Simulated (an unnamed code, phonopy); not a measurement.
Entries from a set of simulations; values are calculated unless marked as measured.

Al (Aluminum, Fm-3m): thermal expansion from first principles. It takes space group Fm-3m (No. 225, cubic). Conventional cell: a = 4.014 Å, b = 4.014 Å, c = 4.014 Å, α = 90.00°, β = 90.00°, γ = 90.00°. Nearest to Al lie 12 Al at 2.84 Å. The calculation used DFT PBEsol, scalar-relativistic, plane waves, PAW in the unnamed code and phonopy 4.10.0, with cutoff 487.2 eV, 20×20×20 k-mesh, Methfessel-Paxton occupations, smearing width 0.2 eV, highest temperature 850 K, menu sort converge, 4×4×4 q-mesh in one of its runs. The settings of these figures are PBEsol, 487.2 eV, k 20×20×20, q 4×4×4. The volume expansion coefficient at 298 K is 67.1 1e-6/K. The C_P at 298 K is 24.15 J/mol-atom/K, the entropy at 298 K is 27.92 J/mol-atom/K and the isothermal bulk modulus at 298 K is 72.88 GPa. The Grüneisen parameter at 298 K is 2.100, the volume at 298 K is 16.53 Å³/atom and the principal linear expansion coefficients at 298 K are 22.37, 22.37, 22.37 1e-6/K. It took 8 runs, 16 min in all on 4 threads of Intel Xeon Platinum 8375C at 2.90GHz (Ice Lake), shared host (the runs of this entry). Near room temperature Aluminum expands by 67.1 × 10⁻⁶/K in volume by PBEsol, with C_P = 24.1 J/(mol K) per mole of atoms and B_T = 72.9 GPa. C_P at room temperature is 97 % of the classical 3R an atom; C_V is 93 %, and the rest is expansion work. In this metal the study includes the electrons' free energy, which adds a term that grows with temperature, so the heat capacities need not level off at 3R. The program's warnings: thermal expansion settings.

```xyz
1
Lattice="0.0000 2.0069 2.0069 2.0069 0.0000 2.0069 2.0069 2.0069 0.0000" Properties=species:S:1:pos:R:3 pbc="T T T"
Al    0.0000    0.0000    0.0000
```

[Logs are printed without paths, hosts, clocks, repeated set-up lines and the standing remarks that a program may print on its own settings, such as how far it seeks lower states.]

[Hosts, paths, dates, database ids (printed as entryN), source tags and the programs' standing remarks are cut or masked in the printed files.]

[A step with changed settings may run another functional than the one named; its input shows which.]
